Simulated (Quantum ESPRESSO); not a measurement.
# NaClO4: valence-band photoemission, part 2 of 15

What would valence photoemission of NaClO4 look like, and what sets its shape?

Quantum ESPRESSO 7.5; DFT, PBEsol, plane waves, ultrasoft GBRV pseudopotentials, scalar-relativistic (the session's first sound run).

So far. Step 2 (The base run: self-consistent run): At this level the gap is 5.82 eV on the k-mesh of the self-consistent run, which can miss the band edges.

### Step 3. The base run: levels for the DOS

The levels for the density of states are solved on the fixed potential, without another SCF cycle.

Input file nscf.in:

```
&control
  calculation = 'nscf'
  prefix = 'pes'
  outdir = './tmp'
  pseudo_dir = './pp'
  verbosity = 'high'
/
&system
  ibrav = 0
  nat = 6
  ntyp = 3
  ecutwfc = 40.0
  ecutrho = 200.0
  occupations = 'smearing'
  nbnd = 36
  smearing = 'fd'
  degauss = 0.00147
/
&electrons
  conv_thr = 3.6e-08
  mixing_beta = 0.5
  electron_maxstep = 120
  diago_full_acc = .true.
/
ATOMIC_SPECIES
Cl 35.4500 cl_pbesol_v1.4.uspp.F.UPF
Na 22.9898 na_pbesol_v1.5.uspp.F.UPF
O 15.9990 o_pbesol_v1.2.uspp.F.UPF
CELL_PARAMETERS angstrom
 -2.462704318 2.462704318 3.153021600
 2.462704318 -2.462704318 3.153021600
 2.462704318 2.462704318 -3.153021600
ATOMIC_POSITIONS crystal
Cl 0.000000000 0.000000000 0.000000000
Na 0.500000000 0.500000000 0.000000000
O 0.697854180 0.697854180 0.663357370
O 0.302145820 0.965503190 0.000000000
O 0.965503190 0.302145820 0.000000000
O 0.034496810 0.034496810 0.336642630
K_POINTS automatic
10 10 10 0 0 0
```

Launch:

```sh
OMP_NUM_THREADS=1 mpirun -n 4 pw.x -nk 4 -in nscf.in > nscf.out
```

What it wrote:

```text
[banner, memory and clock lines left out]
Program PWSCF v.7.5 starts

          URL

     Atomic positions and unit cell read from directory:
     ./tmp/pes.save/

     Message from routine setup:
     using ibrav=0 with symmetry is DISCOURAGED, use correct ibrav instead

     G-vector sticks info

     bravais-lattice index     =            0
     lattice parameter (alat)  =       8.8780  a.u.
     unit-cell volume          =     516.1882 (a.u.)^3
     number of atoms/cell      =            6
     number of atomic types    =            3
     number of electrons       =        40.00
     number of Kohn-Sham states=           36
     kinetic-energy cutoff     =      40.0000  Ry
     charge density cutoff     =     200.0000  Ry
     Exchange-correlation= SLA  PW   PSX  PSC
                           (   1   4  10   8   0   0   0)

     celldm(1)=   8.877967  celldm(2)=   0.000000  celldm(3)=   0.000000
     celldm(4)=   0.000000  celldm(5)=   0.000000  celldm(6)=   0.000000

     crystal axes: (cart. coord. in units of alat)
               a(1) = (  -0.524201   0.524201   0.671139 )
               a(2) = (   0.524201  -0.524201   0.671139 )
               a(3) = (   0.524201   0.524201  -0.671139 )

     reciprocal axes: (cart. coord. in units 2 pi/alat)
               b(1) = (  0.000000  0.953833  0.745002 )
               b(2) = (  0.953833  0.000000  0.745002 )
               b(3) = (  0.953833  0.953833  0.000000 )

     PseudoPot. # 1 for Cl read from file:
     ./pp/cl_pbesol_v1.4.uspp.F.UPF
     Pseudo is Ultrasoft + core correction, Zval =  7.0
     Generated by new atomic code, or converted to UPF format
     Using radial grid of  909 points,  6 beta functions with:
                l(1) =   0
                l(2) =   0
                l(3) =   1
                l(4) =   1
                l(5) =   2
                l(6) =   2
     Q(r) pseudized with  8 coefficients,  rinner =    1.300   1.300   1.300
                                                       1.300   1.300

     PseudoPot. # 2 for Na read from file:
     ./pp/na_pbesol_v1.5.uspp.F.UPF
     Pseudo is Ultrasoft, Zval =  9.0
     Generated by new atomic code, or converted to UPF format
     Using radial grid of  819 points,  5 beta functions with:
                l(1) =   0
                l(2) =   0
                l(3) =   1
                l(4) =   1
                l(5) =   2
     Q(r) pseudized with  8 coefficients,  rinner =    1.250   1.250   1.250
                                                       1.250   1.250

     PseudoPot. # 3 for O  read from file:
     ./pp/o_pbesol_v1.2.uspp.F.UPF
     Pseudo is Ultrasoft + core correction, Zval =  6.0
     Generated by new atomic code, or converted to UPF format
     Using radial grid of  737 points,  5 beta functions with:
                l(1) =   0
                l(2) =   0
                l(3) =   1
                l(4) =   1
                l(5) =   2
     Q(r) pseudized with  8 coefficients,  rinner =    0.900   0.900   0.900
                                                       0.900   0.900

     atomic species   valence    mass     pseudopotential
     Cl                7.00    35.45000     Cl( 1.00)
     Na                9.00    22.98980     Na( 1.00)
     O                 6.00    15.99900     O ( 1.00)

      8 Sym. Ops. (no inversion) found

                                    s                        frac. trans.

      isym =  1     identity

 cryst.   s( 1) = (     1          0          0      )
                  (     0          1          0      )
                  (     0          0          1      )

 cart.    s( 1) = (  1.0000000 -0.0000000 -0.0000000 )
                  (  0.0000000  1.0000000  0.0000000 )
                  (  0.0000000 -0.0000000  1.0000000 )

      isym =  2     180 deg rotation - cart. axis [0,0,1]

 cryst.   s( 2) = (     0          1          0      )
                  (     1          0          0      )
                  (    -1         -1         -1      )

 cart.    s( 2) = ( -1.0000000  0.0000000 -0.0000000 )
                  (  0.0000000 -1.0000000  0.0000000 )
                  (  0.0000000  0.0000000  1.0000000 )

      isym =  3     180 deg rotation - cart. axis [0,1,0]

 cryst.   s( 3) = (     0          0          1      )
                  (    -1         -1         -1      )
                  (     1          0          0      )

 cart.    s( 3) = ( -1.0000000 -0.0000000  0.0000000 )
                  (  0.0000000  1.0000000 -0.0000000 )
                  (  0.0000000 -0.0000000 -1.0000000 )

      isym =  4     180 deg rotation - cart. axis [1,0,0]

 cryst.   s( 4) = (    -1         -1         -1      )
                  (     0          0          1      )
                  (     0          1          0      )

 cart.    s( 4) = (  1.0000000  0.0000000  0.0000000 )
                  ( -0.0000000 -1.0000000 -0.0000000 )
                  ( -0.0000000  0.0000000 -1.0000000 )

      isym =  5     inv. 180 deg rotation - cart. axis [1,1,0]

 cryst.   s( 5) = (     1          0          0      )
[...]
cart.    s( 5) = (  0.0000000 -1.0000000 -0.0000000 )
[...]
isym =  6     inv. 180 deg rotation - cart. axis [1,-1,0]

 cryst.   s( 6) = (     0          1          0      )
[...]
cart.    s( 6) = ( -0.0000000  1.0000000 -0.0000000 )
[...]
isym =  7     inv.  90 deg rotation - cart. axis [0,0,-1]

 cryst.   s( 7) = (    -1         -1         -1      )
                  (     0          0          1      )
                  (     1          0          0      )

 cart.    s( 7) = ( -0.0000000 -1.0000000  0.0000000 )
                  (  1.0000000  0.0000000 -0.0000000 )
                  ( -0.0000000  0.0000000 -1.0000000 )

      isym =  8     inv.  90 deg rotation - cart. axis [0,0,1]

 cryst.   s( 8) = (     0          0          1      )
                  (    -1         -1         -1      )
                  (     0          1          0      )

 cart.    s( 8) = (  0.0000000  1.0000000  0.0000000 )
                  ( -1.0000000 -0.0000000 -0.0000000 )
                  (  0.0000000 -0.0000000 -1.0000000 )

   Cartesian axes

     site n.     atom                  positions (alat units)
         1        Cl     tau(   1) = (   0.0000000   0.0000000   0.0000000  )
         2        Na     tau(   2) = (   0.0000000   0.0000000   0.6711387  )
         3        O      tau(   3) = (   0.3477324   0.3477324   0.4915091  )
         4        O      tau(   4) = (   0.3477324  -0.3477324   0.8507683  )
         5        O      tau(   5) = (  -0.3477324   0.3477324   0.8507683  )
[...]
occupation numbers
[...]
k = 0.3815 0.2861 0.0745 (  2199 PWs)   bands (ev):

[...]
occupation numbers
[...]
k = 0.4769 0.3815 0.0745 (  2201 PWs)   bands (ev):

[...]
occupation numbers
[...]
k = 0.1908 0.0000 0.1490 (  2203 PWs)   bands (ev):

[...]
occupation numbers
[...]
k = 0.2861 0.0954 0.1490 (  2203 PWs)   bands (ev):

[...]
occupation numbers
[...]
k = 0.3815 0.1908 0.1490 (  2205 PWs)   bands (ev):

[...]
occupation numbers
[...]
k = 0.4769 0.2861 0.1490 (  2198 PWs)   bands (ev):

[...]
occupation numbers
[...]
k = 0.5723 0.3815 0.1490 (  2192 PWs)   bands (ev):

[...]
occupation numbers
[...]
k = 0.0954-0.0954 0.1490 (  2193 PWs)   bands (ev):

[...]
k = 0.2861 0.0000 0.2235 (  2208 PWs)   bands (ev):

[...]
k = 0.0954-0.1908 0.2235 (  2201 PWs)   bands (ev):

[...]
k = 0.0954-0.2861 0.2980 (  2208 PWs)   bands (ev):

[...]
k = 0.1908-0.1908 0.2980 (  2206 PWs)   bands (ev):

[...]
k =-0.4769-0.0000-0.3725 (  2202 PWs)   bands (ev):

[...]
k =-0.3815 0.0954-0.3725 (  2210 PWs)   bands (ev):

[...]
k =-0.2861 0.1908-0.3725 (  2205 PWs)   bands (ev):

[...]
k = 0.0000-0.0954 0.2235 (  2207 PWs)   bands (ev):

[...]
k =-0.0000-0.1908 0.2980 (  2204 PWs)   bands (ev):

[...]
k = 0.0954-0.0954 0.2980 (  2211 PWs)   bands (ev):

[...]
k = 0.0000-0.2861 0.3725 (  2211 PWs)   bands (ev):

[...]
k = 0.0954-0.1908 0.3725 (  2211 PWs)   bands (ev):

[...]
k =-0.2861 0.2861-0.2980 (  2203 PWs)   bands (ev):

[...]
k =-0.9538-0.3815-0.2980 (  2208 PWs)   bands (ev):

[...]
k =-0.8584-0.2861-0.2980 (  2201 PWs)   bands (ev):

[...]
k =-0.7631-0.1908-0.2980 (  2211 PWs)   bands (ev):

[...]
k =-0.0000 0.4769-0.2235 (  2209 PWs)   bands (ev):

[...]
k =-0.8584-0.3815-0.2235 (  2209 PWs)   bands (ev):

[...]
k =-0.7631-0.2861-0.2235 (  2216 PWs)   bands (ev):

[...]
k =-0.0000 0.3815-0.1490 (  2210 PWs)   bands (ev):

[...]
k = 0.0954 0.4769-0.1490 (  2201 PWs)   bands (ev):

[...]
k =-0.7631-0.3815-0.1490 (  2197 PWs)   bands (ev):

[...]
k =-0.6677-0.2861-0.1490 (  2209 PWs)   bands (ev):

[...]
k = 0.0000 0.2861-0.0745 (  2212 PWs)   bands (ev):

[...]
k = 0.0954 0.3815-0.0745 (  2203 PWs)   bands (ev):

[...]
k = 0.1908 0.4769-0.0745 (  2202 PWs)   bands (ev):

[...]
k =-0.6677-0.3815-0.0745 (  2199 PWs)   bands (ev):

[...]
k =-0.5723-0.3815 0.0000 (  2200 PWs)   bands (ev):

[...]
k = 0.3815 0.3815 0.2980 (  2204 PWs)   bands (ev):

[...]
k = 0.4769 0.4769 0.2980 (  2212 PWs)   bands (ev):

[...]
k = 0.0000 0.0000 0.2980 (  2212 PWs)   bands (ev):

[...]
k = 0.4769 0.3815 0.3725 (  2214 PWs)   bands (ev):

[...]
k =-0.0000-0.0954 0.3725 (  2215 PWs)   bands (ev):

[...]
k = 0.0000-0.1908 0.4470 (  2218 PWs)   bands (ev):

[...]
k = 0.0954-0.0954 0.4470 (  2222 PWs)   bands (ev):

[...]
k =-0.9538-0.2861-0.2235 (  2206 PWs)   bands (ev):

[...]
k =-0.8584-0.1908-0.2235 (  2214 PWs)   bands (ev):

[...]
k =-0.0000 0.5723-0.1490 (  2206 PWs)   bands (ev):

[...]
k =-0.8584-0.2861-0.1490 (  2215 PWs)   bands (ev):

[...]
k =-0.7631-0.1908-0.1490 (  2211 PWs)   bands (ev):

[...]
k =-0.0000 0.4769-0.0745 (  2211 PWs)   bands (ev):

[...]
k = 0.0954 0.5723-0.0745 (  2204 PWs)   bands (ev):

[...]
k =-0.7631-0.2861-0.0745 (  2203 PWs)   bands (ev):

[...]
k = 0.0000 0.3815 0.0000 (  2203 PWs)   bands (ev):

[...]
k = 0.0954 0.4769 0.0000 (  2207 PWs)   bands (ev):

[...]
k = 0.1908 0.5723 0.0000 (  2204 PWs)   bands (ev):

[...]
k =-0.6677-0.2861 0.0000 (  2196 PWs)   bands (ev):

[...]
k =-0.0000-0.0000 0.4470 (  2212 PWs)   bands (ev):

[...]
k = 0.0000-0.0954 0.5215 (  2220 PWs)   bands (ev):

[...]
k =-0.9538-0.1908-0.1490 (  2222 PWs)   bands (ev):

[...]
k =-0.8584-0.0954-0.1490 (  2222 PWs)   bands (ev):

[...]
k =-0.0000 0.6677-0.0745 (  2216 PWs)   bands (ev):

[...]
k =-0.8584-0.1908-0.0745 (  2223 PWs)   bands (ev):

[...]
k =-0.0000 0.5723-0.0000 (  2203 PWs)   bands (ev):

[...]
occupation numbers
[...]
k = 0.0954 0.6677-0.0000 (  2214 PWs)   bands (ev):

[...]
occupation numbers
[...]
k =-0.7631-0.1908-0.0000 (  2214 PWs)   bands (ev):

[...]
occupation numbers
[...]
k = 0.0000 0.0000 0.5960 (  2220 PWs)   bands (ev):

[...]
occupation numbers
[...]
k =-0.9538-0.0954-0.0745 (  2226 PWs)   bands (ev):

[...]
19.2119  19.6150  19.9425  23.3313

     occupation numbers
[...]
0.0000   0.0000   0.0000   0.0000

          k =-0.0000 0.7631-0.0000 (  2220 PWs)   bands (ev):

[...]
19.0284  19.7256  20.2828  23.0630

     occupation numbers
[...]
0.0000   0.0000   0.0000   0.0000

          k =-0.8584-0.0954-0.0000 (  2220 PWs)   bands (ev):

[...]
19.1776  19.7454  19.9299  23.3286

     occupation numbers
[...]
0.0000   0.0000   0.0000   0.0000

          k =-0.9538-0.9538-0.7450 (  2240 PWs)   bands (ev):

   -46.0464 -23.8742 -18.2810 -18.1975 -18.1975 -17.5188 -17.3956 -17.3956
    -6.8060  -4.5221  -4.3060  -4.3060  -1.5376  -1.2874  -1.1146  -0.7049
    -0.7049   2.1455   2.1455   2.4787  10.0942  10.0942  10.1896  10.6873
    11.9439  13.9907  15.0229  15.4820  16.1182  16.1182  18.7137  18.8714
    19.2231  19.6364  19.6364  23.7079

     occupation numbers
     1.0000   1.0000   1.0000   1.0000   1.0000   1.0000   1.0000   1.0000
     1.0000   1.0000   1.0000   1.0000   1.0000   1.0000   1.0000   1.0000
     1.0000   1.0000   1.0000   1.0000   0.0000   0.0000   0.0000   0.0000
     0.0000   0.0000   0.0000   0.0000   0.0000   0.0000   0.0000   0.0000
     0.0000   0.0000   0.0000   0.0000

     the Fermi energy is     6.3693 ev
     (compare with:     6.3692 eV, computed in scf)

     XML data file, pseudopotentials, collected wavefunctions

                                        0.00s GPU  (    1261 calls)
```

Run time: 45 s. Hardware: 4 MPI ranks of Arm Neoverse V1, shared host; 3 min of CPU time.

(Continued in part 3 of 15.)

[Logs are printed without paths, hosts, clocks, repeated set-up lines and the standing remarks that a program may print on its own settings, such as how far it seeks lower states.]

[Hosts, paths, dates, database ids (printed as entryN), source tags and the programs' standing remarks are cut or masked in the printed files.]

[Maps of the electrostatic potential energy from the unnamed code leave out the sawtooth potential of an applied field or a dipole correction, so their vacuum need not be flat; work functions include it.]

[Peak lists hold at most the 14 tallest peaks of each spectrum; further lines can be left out.]
